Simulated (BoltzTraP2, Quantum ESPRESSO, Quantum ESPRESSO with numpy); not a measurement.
Computed results, one entry a study.

```
NaCl: band edges, effective masses and transport
1.0
     0.00000    2.81000    2.81000
     2.81000    0.00000    2.81000
     2.81000    2.81000    0.00000
Na Cl
1 1
Direct
  0.00000 0.00000 0.00000
  0.50000 0.50000 0.50000
# method: DFT PBE, scalar-relativistic, plane waves, PseudoDojo norm-conserving pseudopotentials
# program: Quantum ESPRESSO 7.5 and Quantum ESPRESSO with numpy post-processing
# settings of one run: cutoff 88 Ry, 8×8×8 k-mesh, fixed occupations, 16 bands
# cost: 4 runs, 33 s in all on 8 MPI ranks of Arm Neoverse V2, shared host (the runs of this entry)
# notes: The database entry behind the starting cell differs from later determinations by our own check (an axis about 0.4 % short against later determinations). Semilocal functionals usually give gaps that are too small, and light masses that are too light along with them. Without spin–orbit coupling the valence top is threefold; the coupling would split off one band and change the heavy-hole masses.
# gap: 5.150 eV, direct
# valence-band maximum: Γ
# conduction-band minimum: Γ
# electron masses (mₑ): 0.398, 0.398, 0.398
# hole masses along [100], from the top branch down (mₑ): 2.8, 2.8, 0.632
# hole masses along [111], from the top branch down (mₑ): 5.09, 5.09, 0.524
# Seebeck coefficient at 300 K, n-type 1e19 cm⁻³ (x, y, z): -188, -188, -188 µV/K
# Seebeck coefficient at 300 K, p-type 1e19 cm⁻³ (x, y, z): 557, 557, 557 µV/K
```

[Launcher and loader lines and one remark on files are left out of these logs.]

[Logs are printed without paths, hosts, clocks, repeated set-up lines and the standing remarks that a program may print on its own settings, such as how far it seeks lower states.]

[Hosts, paths, dates, database ids (printed as entryN), source tags and the programs' standing remarks are cut or masked in the printed files.]
